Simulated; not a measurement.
**Al2O3 (Corundum, R-3c): lattice thermal conductivity**

How well does the lattice of Al2O3 (Corundum) conduct heat?

Experimental results on record:
- thermal conductivity 30 W/m/K near room temperature (given in “Combining the AFLOW GIBBS and Elastic Libraries to efficiently and robustly screen thermo-mechanical properties of solids”, 2017, arXiv:1611.05714)

Main program and level: unnamed code; DFT LDA, scalar-relativistic, plane waves, PAW; PAW set soft_1.

**1. The structure**

It takes space group R-3c (No. 167, trigonal). The conventional cell has a = 4.760 Å, b = 4.760 Å, c = 12.996 Å, α = 90.00°, β = 90.00°, γ = 120.00°. Al has 6 O at 1.85 to 1.97 Å nearest. Nearest to O lie 4 Al at 1.85 to 1.97 Å. Farther neighbours and most contacts between anions are not listed.

Structure file:

```cif
data_structure
_symmetry_space_group_name_H-M 'R-3c:H'
_symmetry_Int_Tables_number 167
_cell_length_a 4.7605
_cell_length_b 4.7605
_cell_length_c 12.9956
_cell_angle_alpha 90.000
_cell_angle_beta 90.000
_cell_angle_gamma 120.000
_cell_volume 255.05
loop_
_atom_site_label
_atom_site_type_symbol
_atom_site_symmetry_multiplicity
_atom_site_Wyckoff_symbol
_atom_site_fract_x
_atom_site_fract_y
_atom_site_fract_z
_atom_site_occupancy
Al1 Al 12 c 0.33333 0.66667 0.01883 1
O1 O 18 e 0.30668 0.00000 0.25000 1
```

**2. A first coarse run**

Before spending time, one coarse run tells the gap and the pressure of the starting cell.

input.yaml

```yaml
crystal:
  lattice:
    - [2.38025, 1.3742379782, 4.3318666667]
    - [-2.38025, 1.3742379782, 4.3318666667]
    - [0.0, -2.7484759565, 4.3318666667]
  atoms:
    - { symbol: Al, position: [0.35216, 0.35216, 0.35216] }
    - { symbol: Al, position: [0.14784, 0.14784, 0.14784] }
    - { symbol: Al, position: [0.64784, 0.64784, 0.64784] }
    - { symbol: Al, position: [0.85216, 0.85216, 0.85216] }
    - { symbol: O, position: [0.55668, 0.94332, 0.25] }
    - { symbol: O, position: [0.25, 0.55668, 0.94332] }
    - { symbol: O, position: [0.94332, 0.25, 0.55668] }
    - { symbol: O, position: [0.44332, 0.05668, 0.75] }
    - { symbol: O, position: [0.75, 0.44332, 0.05668] }
    - { symbol: O, position: [0.05668, 0.75, 0.44332] }
kpoints:
  mp_grid: { grid: [6, 6, 6] }
hamiltonian:
  xc: lda
  pseudopotentials: { kind: paw, paw: { folder: soft_1 }, xc_functional: pbe }
scf:
  occupations: { method: gaussian, width: 0.1 }
  lower_state_search: "off"
output:
  forces: true
  stress: true
  eigenvalues: true
```

Started as:

```sh
$ dft run input.yaml --threads 18 --pin off --max-ram 92160MiB --backend cuda --events-out ev --progress --plain --runs-dir out --max-vram 78GiB
```

Numbers of over 12 decimals in the logs are rounded to 6 here.

Log:

```text
Engine: dft, aarch64-unknown-linux-gnu
Pseudopotentials: kind: paw
Pseudopotential: Al, paw, valence charge 3, recommended cutoff 420 eV (normal), soft_1/Al.paw
Pseudopotential: O, paw, valence charge 6, recommended cutoff 420 eV (normal), soft_1/O.paw
Functional definition: SPW92
  exchange = slater_x
  correlation = pw_c
device memory: the entry about to start is reckoned to put 1.7 GiB on a device that reports 164.3 GiB free (of which the cap on the GPU budget leaves the run 78.0 GiB)
GPU FFT provider: cuFFT
GPU libraries: cuBLAS 13.8.1, cuFFT 12.4.0, cuSOLVER 12.3.2
GPU matrix products: emulated (plane waves: as basis.precision tells), large ones in fixed point in workspaces of 1.00 GiB
Crystal: 10 atoms, lattice volume = 85.018 Å³
Basis set: ecut = 420 eV, 1653 PW (Γ)
Bands: 34, of which v1, the nominal top of the filled ones, is band 24 counted from 1 (23 counted from 0)
Symmetry: 12 space group operations
Space group: R-3c (ITA 167), of the structure as read, at distance tolerance 4.4e-5 Å
k-points: 32 of 216
Non-local potential: Al, projectors of the file, l = 0: 2, l = 1: 2, l = 2: 1
Non-local potential: O, projectors of the file, l = 0: 2, l = 1: 2, l = 2: 1
PAW form: soft (Blöchl's): semilocal exchange-correlation on the pseudo side does not see the compensation charge
PAW frozen core: Al, regenerated for the run's functional, and the local potential with it (the file was generated under x = pbe(κ = 0.804, μ = 0.219515), c = pbe(β = 0.066725))
PAW frozen core: O, regenerated for the run's functional, and the local potential with it (the file was generated under x = pbe(κ = 0.804, μ = 0.219515), c = pbe(β = 0.066725))
PAW one-centre angular grid: Al, 110 points (default); XC on 64 Gauss nodes
PAW one-centre angular grid: O, 110 points (default); XC on 64 Gauss nodes
Initial density: superposition of atomic densities (chi_scale 0.1, normalization cell, long waves kept (reshape's long-wave potential 0.00 eV rms))
Initial wavefunctions: pseudopotential atomic-orbital guess
GPU buffer pool allocated for 46656 grid points (all kernels)
GPU transforms: local potential and band sums: pruned to the plane-wave sphere, on 36×36×36
Functional: x = slater, c = lda
SCF iter   1: F=—  HF=-5403.418968 eV  |F-HF|=—  |Δ(HF+E_count)|=         —  Δρ=1.19e-1  dr2=1.13e1  ethr=3.10e-3  ⟨swp⟩=8.0  Hψ=5669  notcnv=0
preconditioner: auto → Resta (q_TF=auto, 2.480 Å⁻¹)  ε∞=3.3  [insulator: Δε(μ)=7.220 eV  Ē_g=18.274 eV  σ=0.100 eV  W_gap=1.00  n_scr=20 (ndim 8)  ℏωp=27.9 eV  f_vac=0.000  D(μ)=0.00/eV (n_scr^D=0)  ε∞_Penn≈3.3]
SCF iter   2: F=—  HF=-5400.122758 eV  |F-HF|=—  |Δ(HF+E_count)|=    3.30e0  Δρ=4.10e-2  dr2=6.84e-1  ethr=3.10e-3  ⟨swp⟩=3.0  Hψ=2424  notcnv=0  defer=128
SCF iter   3: F=—  HF=-5399.920602 eV  |F-HF|=—  |Δ(HF+E_count)|=   2.02e-1  Δρ=2.01e-2  dr2=1.95e-1  ethr=1.43e-3  ⟨swp⟩=1.9  Hψ=1056  notcnv=0  defer=128
SCF iter   4: F=—  HF=-5399.858752 eV  |F-HF|=—  |Δ(HF+E_count)|=   6.19e-2  Δρ=1.29e-3  dr2=7.18e-4  ethr=4.06e-4  ⟨swp⟩=3.0  Hψ=1596  notcnv=0  defer=128
SCF iter   5: F=—  HF=-5399.858771 eV  |F-HF|=—  |Δ(HF+E_count)|=   1.87e-5  Δρ=1.28e-4  dr2=1.87e-5  ethr=1.50e-6  ⟨swp⟩=2.2  Hψ=1594  notcnv=0
automatic band count: iteration 5 solves 30 bands in place of 34: the levels show a gap, and the empty bands left out lie too high to hold charge; the band table lists the bands solved (type scf.n_extra_bands for more)
SCF iter   6: F=—  HF=-5399.858927 eV  |F-HF|=—  |Δ(HF+E_count)|=   1.56e-4  Δρ=3.25e-5  dr2=9.05e-7  ethr=3.90e-8  ⟨swp⟩=2.6  Hψ=1745  notcnv=0
SCF iter   7: F=-5399.858927 eV  HF=-5399.858927 eV  |F-HF|=2.36e-9  |Δ(HF+E_count)|=   3.46e-8  Δρ=4.06e-6  dr2=1.05e-8  ethr=2.08e-10  ⟨swp⟩=7.1  Hψ=4438  notcnv=0
SCF 1 converged in 7 iterations: F = -5399.858927 eV  dr2 = 1.05e-8
  greatest PAW one-centre occupation: 0.852 electrons in one spin orbital (limit 2), on the O atom at site 9 (counted from 0), in its partial waves of l = 0
SCF converged after 7 iterations
Free energy (F): -5399.858927 eV
Harris-Foulkes:  -5399.858927 eV  (|F-HF|=2.36e-9)
Internal energy: -5399.858927 eV  (E = F + TS)
E sigma→0 (E₀):  -5399.858927 eV
Fermi energy:    10.436001 eV
--- Per-component energies (eV) ---
  E_band       = 50.481043
  E_kinetic    = 1133.625280
  E_local      = -1961.146941  (includes V_loc(G=0)·N_el)
  E_nonlocal   = 366.013627
  E_hartree    = 737.451584
  E_xc         = -583.258470
  E_vxc        = -675.881834  (∫ρ·V_xc dr)
  E_paw        = -2695.622692  (= ΣΔE_a)
  E_vpaw       = -287.037738  (= ΣTr[D̂ρ^β])
  E_aug_tail   = 0.004859  (compensation charges beyond the density's cutoff)
  E_ewald      = -2397.730569
  E_core_change = 0.804395  (= ΣΔE_core)
  E_smearing   = -0.000000  (= −TS)
  E_closure    = 0.000000  (closes the sum)
  Σ components = -5399.858927   (vs F -5399.858927, Δ=0.00e0)
--- Forces (eV/Å), atoms counted from 1 ---
  atom   1  Al    -0.00000000     0.00000000    -0.05283188
  atom   2  Al    -0.00000000    -0.00000000     0.05283188
  atom   3  Al     0.00000000    -0.00000000     0.05283188
  atom   4  Al     0.00000000     0.00000000    -0.05283188
  atom   5  O     -0.11777120     0.00000000     0.00000000
  atom   6  O      0.05888560    -0.10199285    -0.00000000
  atom   7  O      0.05888560     0.10199285     0.00000000
  atom   8  O      0.11777120    -0.00000000    -0.00000000
  atom   9  O     -0.05888560     0.10199285     0.00000000
  atom  10  O     -0.05888560    -0.10199285    -0.00000000
  max |Σ_I F_I| component: 2.95e-17 eV/Å
--- Stress (GPa, compression-positive) ---
       -5.284640       0.000000      -0.000000
        0.000000      -5.284640       0.000000
        0.000000       0.000000      -5.524184
  P = ⅓ Tr σ = -5.3645 GPa (-53.645 kbar)
--- Band table (eV; the first three rows and the last of 32) ---
  k-point 0: bands = [... 20 lower, 6.8579, 7.3144, 7.3144, 7.3553, 13.5167, 16.3392, 17.8759, 18.7094, ... 2 higher]
  k-point 1: bands = [... 20 lower, 6.6671, 7.0095, 7.2743, 7.3055, 14.1368, 16.8422, 17.4708, 18.3326, ... 2 higher]
  k-point 2: bands = [... 20 lower, 6.5065, 6.8023, 7.1248, 7.1694, 15.4246, 16.9724, 17.3041, 17.7248, ... 2 higher]
  k-point 31: bands = [... 20 lower, 6.9718, 6.9718, 6.9718, 6.9718, 15.9096, 15.9096, 18.1765, 18.1765, ... 2 higher]
```

Elapsed: 0.92 s, on 1 × NVIDIA GB200 with 18 threads of Arm Neoverse V2, shared host; peak memory 1 GiB.

Numbers from this step:

```yaml
pressure: -5.364 GPa
gap_on_the_k_mesh: 6.161 eV
volume_per_atom: 8.502 Å³/atom
```

Force by atom:

```csv
atom,x (eV/Å),y (eV/Å),z (eV/Å),size
Al1,0.000,0.000,-0.053,0.053
Al2,0.000,0.000,0.053,0.053
Al3,0.000,0.000,0.053,0.053
Al4,0.000,0.000,-0.053,0.053
O5,-0.118,0.000,0.000,0.118
O6,0.059,-0.102,0.000,0.118
O7,0.059,0.102,0.000,0.118
O8,0.118,0.000,0.000,0.118
O9,-0.059,0.102,0.000,0.118
O10,-0.059,-0.102,0.000,0.118
```

The start is under -5.4 GPa at this level and looks like an insulator or semiconductor on this mesh.

**3. Finding the static equilibrium**

Phonons are second derivatives about a minimum, so cell and atoms are relaxed first, inside the symmetry of the start.

Edit input.yaml of step 2 so:

```diff
@@ -22,3 +22,3 @@
 scf:
-  occupations: { method: gaussian, width: 0.1 }
+  occupations: { method: gaussian, width: 0.02 }
   lower_state_search: "off"
@@ -28 +28,6 @@
   eigenvalues: true
+relax:
+  adjacent_minimum: "off"
+  f_tol: 0.005
+  max_steps: 80
+  cell: { stress_tol: 0.05 }
```

Log:

```text
[...]
Crystal: 10 atoms, lattice volume = 85.018 Å³
Basis set: ecut = 420 eV, 1653 PW (Γ)
Bands: 34, of which v1, the nominal top of the filled ones, is band 24 counted from 1 (23 counted from 0)
Symmetry: 12 space group operations
[...]
k-points: 32 of 216
[...]
SCF iter   1: F=—  HF=-5403.419236 eV  |F-HF|=—  |Δ(HF+E_count)|=         —  Δρ=1.19e-1  dr2=1.13e1  ethr=3.10e-3  ⟨swp⟩=8.6  Hψ=5757  notcnv=0
[...]
SCF iter   2: F=—  HF=-5400.122729 eV  |F-HF|=—  |Δ(HF+E_count)|=    3.30e0  Δρ=4.10e-2  dr2=6.84e-1  ethr=3.10e-3  ⟨swp⟩=3.0  Hψ=2423  notcnv=0  defer=128
[...]
SCF iter   7: F=-5399.858927 eV  HF=-5399.858927 eV  |F-HF|=2.17e-9  |Δ(HF+E_count)|=   4.12e-8  Δρ=3.72e-6  dr2=7.86e-9  ethr=2.08e-10  ⟨swp⟩=12.3  Hψ=5813  notcnv=0
SCF 1 converged in 7 iterations: F = -5399.858927 eV  dr2 = 7.86e-9
[...]
relax step   1: F+E_penalty+E_count = -5399.85892712 eV  Δ(F+E_penalty+E_count) = +0.000e0 eV  max|allowed force component| = 1.178e-1 eV/Å  Δτ_max = 0.0000 Å  P = -5.364 GPa  Ω = 85.018 Å³  (7 SCF iters, dr2 threshold 1.00e-7 eV, accepted)
[...]
Crystal: 10 atoms, lattice volume = 84.225 Å³
Basis set: ecut = 420 eV, 1629 PW (Γ)
[...]
iter 1 solved again at ethr=7.82e-6 eV; its pass at ethr=3.10e-3 eV (dr2=3.76e-3 eV) is discarded
[...]
SCF iter   2: F=—  HF=-5399.884186 eV  |F-HF|=—  |Δ(HF+E_count)|=   1.13e-3  Δρ=5.73e-4  dr2=2.61e-4  ethr=7.82e-6  ⟨swp⟩=2.0  Hψ=1978  notcnv=0
[...]
SCF iter   5: F=-5399.884174 eV  HF=-5399.884174 eV  |F-HF|=1.44e-8  |Δ(HF+E_count)|=   9.47e-8  Δρ=6.51e-6  dr2=3.18e-8  ethr=2.08e-9  ⟨swp⟩=6.3  Hψ=4414  notcnv=0
SCF 2 converged in 5 iterations: F = -5399.884174 eV  dr2 = 3.18e-8
[...]
relax step   2: F+E_penalty+E_count = -5399.88417444 eV  Δ(F+E_penalty+E_count) = -2.525e-2 eV  max|allowed force component| = 7.691e-2 eV/Å  Δτ_max = 0.0030 Å  P = -3.005 GPa  Ω = 84.225 Å³  energy of the carried Pulay correction = +3.510e-3 eV  (5 SCF iters, dr2 threshold 1.00e-6 eV, accepted)
[...]
relax step   3: F+E_penalty+E_count = -5399.89821173 eV  Δ(F+E_penalty+E_count) = -1.404e-2 eV  max|allowed force component| = 5.870e-2 eV/Å  Δτ_max = 0.0015 Å  P = +0.017 GPa  Ω = 83.254 Å³  energy of the carried Pulay correction = +7.851e-3 eV  (5 SCF iters, dr2 threshold 1.00e-6 eV, accepted)
[...]
relax step   4: F+E_penalty+E_count = -5399.89852513 eV  Δ(F+E_penalty+E_count) = -3.134e-4 eV  max|allowed force component| = 3.240e-2 eV/Å  Δτ_max = 0.0016 Å  P = +0.035 GPa  Ω = 83.245 Å³  energy of the carried Pulay correction = +7.894e-3 eV  (3 SCF iters, dr2 threshold 2.15e-7 eV, accepted)
[...]
relax step   5: F+E_penalty+E_count = -5399.89860134 eV  Δ(F+E_penalty+E_count) = -7.621e-5 eV  max|allowed force component| = 5.655e-4 eV/Å  Δτ_max = 0.0019 Å  P = +0.003 GPa  Ω = 83.254 Å³  energy of the carried Pulay correction = +7.852e-3 eV  (4 SCF iters, dr2 threshold 6.56e-8 eV, accepted)
[...]
relax step   6: F+E_penalty+E_count = -5399.89150757 eV  Δ(F+E_penalty+E_count) = +7.094e-3 eV  max|allowed force component| = 3.914e-4 eV/Å  Δτ_max = 0.0000 Å  P = -0.157 GPa  Ω = 83.254 Å³  stress off target by 1.89e-1 GPa  SCF on the basis re-selected at this cell (its energy is not comparable with the rows above)  (5 SCF iters)
[...]
relax step   7: F+E_penalty+E_count = -5399.89175656 eV  Δ(F+E_penalty+E_count) = -2.490e-4 eV  max|allowed force component| = 7.538e-5 eV/Å  Δτ_max = 0.0001 Å  P = -0.003 GPa  Ω = 83.204 Å³  energy of the carried Pulay correction = +2.230e-4 eV  (4 SCF iters, dr2 threshold 8.92e-8 eV, accepted)
[...]
relax step   8: F+E_penalty+E_count = -5399.89147939 eV  Δ(F+E_penalty+E_count) = +2.772e-4 eV  max|allowed force component| = 7.013e-5 eV/Å  Δτ_max = 0.0000 Å  P = -0.006 GPa  Ω = 83.204 Å³  stress off target by 6.31e-3 GPa  SCF on the basis re-selected at this cell (its energy is not comparable with the rows above)  (4 SCF iters)
[...]
SCF converged after 4 iterations
Free energy (F): -5399.891479 eV
[...]
Internal energy: -5399.891479 eV  (E = F + TS)
E sigma→0 (E₀):  -5399.891479 eV
Fermi energy:    10.849401 eV
[...]
--- Forces (eV/Å), atoms counted from 1 ---
  atom   1  Al    -0.00000000    -0.00000000     0.00001794
  atom   2  Al     0.00000000     0.00000000    -0.00001794
  atom   3  Al     0.00000000     0.00000000    -0.00001794
  atom   4  Al     0.00000000    -0.00000000     0.00001794
  atom   5  O      0.00007013     0.00000000     0.00000000
  atom   6  O     -0.00003507     0.00006074     0.00000000
  atom   7  O     -0.00003507    -0.00006074    -0.00000000
  atom   8  O     -0.00007013     0.00000000    -0.00000000
  atom   9  O      0.00003507    -0.00006074    -0.00000000
  atom  10  O      0.00003507     0.00006074     0.00000000
  max |Σ_I F_I| component: 1.73e-18 eV/Å
--- Stress (GPa, compression-positive) ---
       -0.005296       0.000000      -0.000000
        0.000000      -0.005296       0.000000
       -0.000000       0.000000      -0.006313
  P = ⅓ Tr σ = -0.0056 GPa (-0.056 kbar)
--- Band table (eV; the first three rows and the last of 32) ---
  k-point 0: bands = [... 20 lower, 7.1061, 7.5886, 7.5886, 7.6298, 14.0690, 16.7536, 18.4505, 19.2060, ... 6 higher]
  k-point 1: bands = [... 20 lower, 6.9092, 7.2731, 7.5458, 7.5762, 14.6835, 17.2614, 18.0215, 18.7490, ... 6 higher]
  k-point 2: bands = [... 20 lower, 6.7465, 7.0605, 7.3894, 7.4344, 15.9622, 17.4917, 17.7439, 18.2410, ... 6 higher]
  k-point 31: bands = [... 20 lower, 7.2356, 7.2356, 7.2356, 7.2356, 16.4052, 16.4052, 18.6719, 18.6719, ... 6 higher]
--- Relaxed structure (6 steps of the walk, 6 accepted, 2 SCFs on fresh bases) ---
  F+E_penalty+E_count = -5399.89147939 eV   max|allowed force component| = 7.013e-5 eV/Å   (the final SCF, on the basis selected at the relaxed cell)
  cell:  # Å, volume = 83.2043 Å³
    - [2.364341, 1.365053, 4.296696]
    - [-2.364341, 1.365053, 4.296696]
    - [0, -2.730106, 4.296696]
  atoms:
    - { symbol: Al, position: [0.351980, 0.351980, 0.351980] }
    - { symbol: Al, position: [0.148020, 0.148020, 0.148020] }
    - { symbol: Al, position: [0.648020, 0.648020, 0.648020] }
    - { symbol: Al, position: [0.851980, 0.851980, 0.851980] }
    - { symbol: O, position: [0.555830, 0.944170, 0.25] }
    - { symbol: O, position: [0.250000, 0.555830, 0.944170] }
    - { symbol: O, position: [0.944170, 0.25, 0.555830] }
    - { symbol: O, position: [0.444170, 0.055830, 0.750000] }
    - { symbol: O, position: [0.75, 0.444170, 0.055830] }
    - { symbol: O, position: [0.055830, 0.750000, 0.444170] }
```

Wall time 5.7 s (1 × NVIDIA GB200 with 18 threads); peak memory 1.1 GiB.

Step by step:

```csv
step,energy less that of the first step (eV),largest force component (eV/Å),pressure (GPa),volume (Å³)
1,0.0000,0.1178,-5.36,85.02
2,-0.0252,0.0769,-3.01,84.22
3,-0.0393,0.0587,0.02,83.25
4,-0.0396,0.0324,0.04,83.24
5,-0.0397,0.0006,0.00,83.25
6,-0.0326,0.0004,-0.16,83.25
7,-0.0328,0.0001,0.00,83.20
8,-0.0326,0.0001,-0.01,83.20
```

The log counts 2 steps on a newly chosen plane-wave basis, not all of them marked here; energy and pressure can jump at such steps.

The run keeps the 12 symmetry operations that it works with, so distortions that break them were not tested.

```csv
"conventional cell, symmetrised",before,after,change
a (Å),4.760,4.729,-0.7 %
b (Å),4.760,4.729,-0.7 %
c (Å),12.996,12.890,-0.8 %
volume (Å³/atom),8.50,8.32,-2.1 %
```

This step gave:

| Item | Value |
| --- | --- |
| pressure | -0.005635 GPa |
| gap on the k-mesh | 6.439 eV |
| volume per atom | 8.320 Å³/atom |

The relaxation ends with a largest force component of 7.0e-5 eV/Å and a pressure of -0.01 GPa.

**4. Relaxing to small residual forces and stress**

The thresholds are tightened for a last relaxation ahead of the phonons, and where mesh or smearing change with them the cell follows.

input.yaml

```yaml
crystal:
  lattice:
    - [2.3643413569, 1.3650531189, 4.2966958505]
    - [-2.3643413569, 1.3650531189, 4.2966958505]
    - [0.0, -2.7301062378, 4.2966958505]
  atoms:
    - { symbol: Al, position: [0.3519802859, 0.3519802859, 0.3519802859] }
    - { symbol: Al, position: [0.1480197141, 0.1480197141, 0.1480197141] }
    - { symbol: Al, position: [0.6480197141, 0.6480197141, 0.6480197141] }
    - { symbol: Al, position: [0.8519802859, 0.8519802859, 0.8519802859] }
    - { symbol: O, position: [0.5558304635, 0.9441695365, 0.25] }
    - { symbol: O, position: [0.25, 0.5558304635, 0.9441695365] }
    - { symbol: O, position: [0.9441695365, 0.25, 0.5558304635] }
    - { symbol: O, position: [0.4441695365, 0.0558304635, 0.75] }
    - { symbol: O, position: [0.75, 0.4441695365, 0.0558304635] }
    - { symbol: O, position: [0.0558304635, 0.75, 0.4441695365] }
kpoints:
  mp_grid: { grid: [6, 6, 6] }
hamiltonian:
  xc: lda
  pseudopotentials: { kind: paw, paw: { folder: soft_1 }, xc_functional: pbe }
scf:
  occupations: { method: fixed }
  lower_state_search: "off"
output:
  forces: true
  stress: true
  eigenvalues: true
relax:
  adjacent_minimum: "off"
  f_tol: 0.001
  max_steps: 60
  cell: { stress_tol: 0.01 }
```

Log:

```text
[...]
GPU FFT provider: cuFFT
GPU libraries: cuBLAS 13.8.1, cuFFT 12.4.0, cuSOLVER 12.3.2
[...]
Crystal: 10 atoms, lattice volume = 83.204 Å³
Basis set: ecut = 420 eV, 1593 PW (Γ)
Bands: 34, of which v1, the nominal top of the filled ones, is band 24 counted from 1 (23 counted from 0)
Symmetry: 12 space group operations
[...]
k-points: 32 of 216
[...]
- { symbol: Al, position: [0.6480197141, 0.6480197141, 0.6480197141] }
    - { symbol: Al, position: [0.851980, 0.851980, 0.851980] }
    - { symbol: O, position: [0.5558304635, 0.944170, 0.250000] }
    - { symbol: O, position: [0.25, 0.5558304635, 0.9441695365] }
    - { symbol: O, position: [0.944170, 0.250000, 0.5558304635] }
    - { symbol: O, position: [0.4441695365, 0.055830, 0.75] }
    - { symbol: O, position: [0.75, 0.444170, 0.055830] }
    - { symbol: O, position: [0.055830, 0.75, 0.444170] }
[key lines of the parts left out:]
SCF converged after 6 iterations
Free energy (F): -5399.891479 eV
Fermi energy:    7.629814 eV
P = ⅓ Tr σ = -0.0056 GPa (-0.056 kbar)
```

Wall time 1.7 s (1 × NVIDIA GB200 with 18 threads); peak memory 1.1 GiB.

Little changed from the start: no atom moved by 0.005 Å and no cell edge by 0.1 %.

Numbers from this step:

| Item | Value |
| --- | --- |
| pressure | -0.005632 GPa |

The residual pressure is -0.0056 GPa, small enough for phonons.

(Continued in part 2 of 3.)

[Logs are printed without paths, hosts, clocks, repeated set-up lines and the standing remarks that a program may print on its own settings, such as how far it seeks lower states.]

[Hosts, paths, dates, database ids (printed as entryN), source tags and the programs' standing remarks are cut or masked in the printed files.]

[A step with changed settings may run another functional than the one named; its input shows which.]
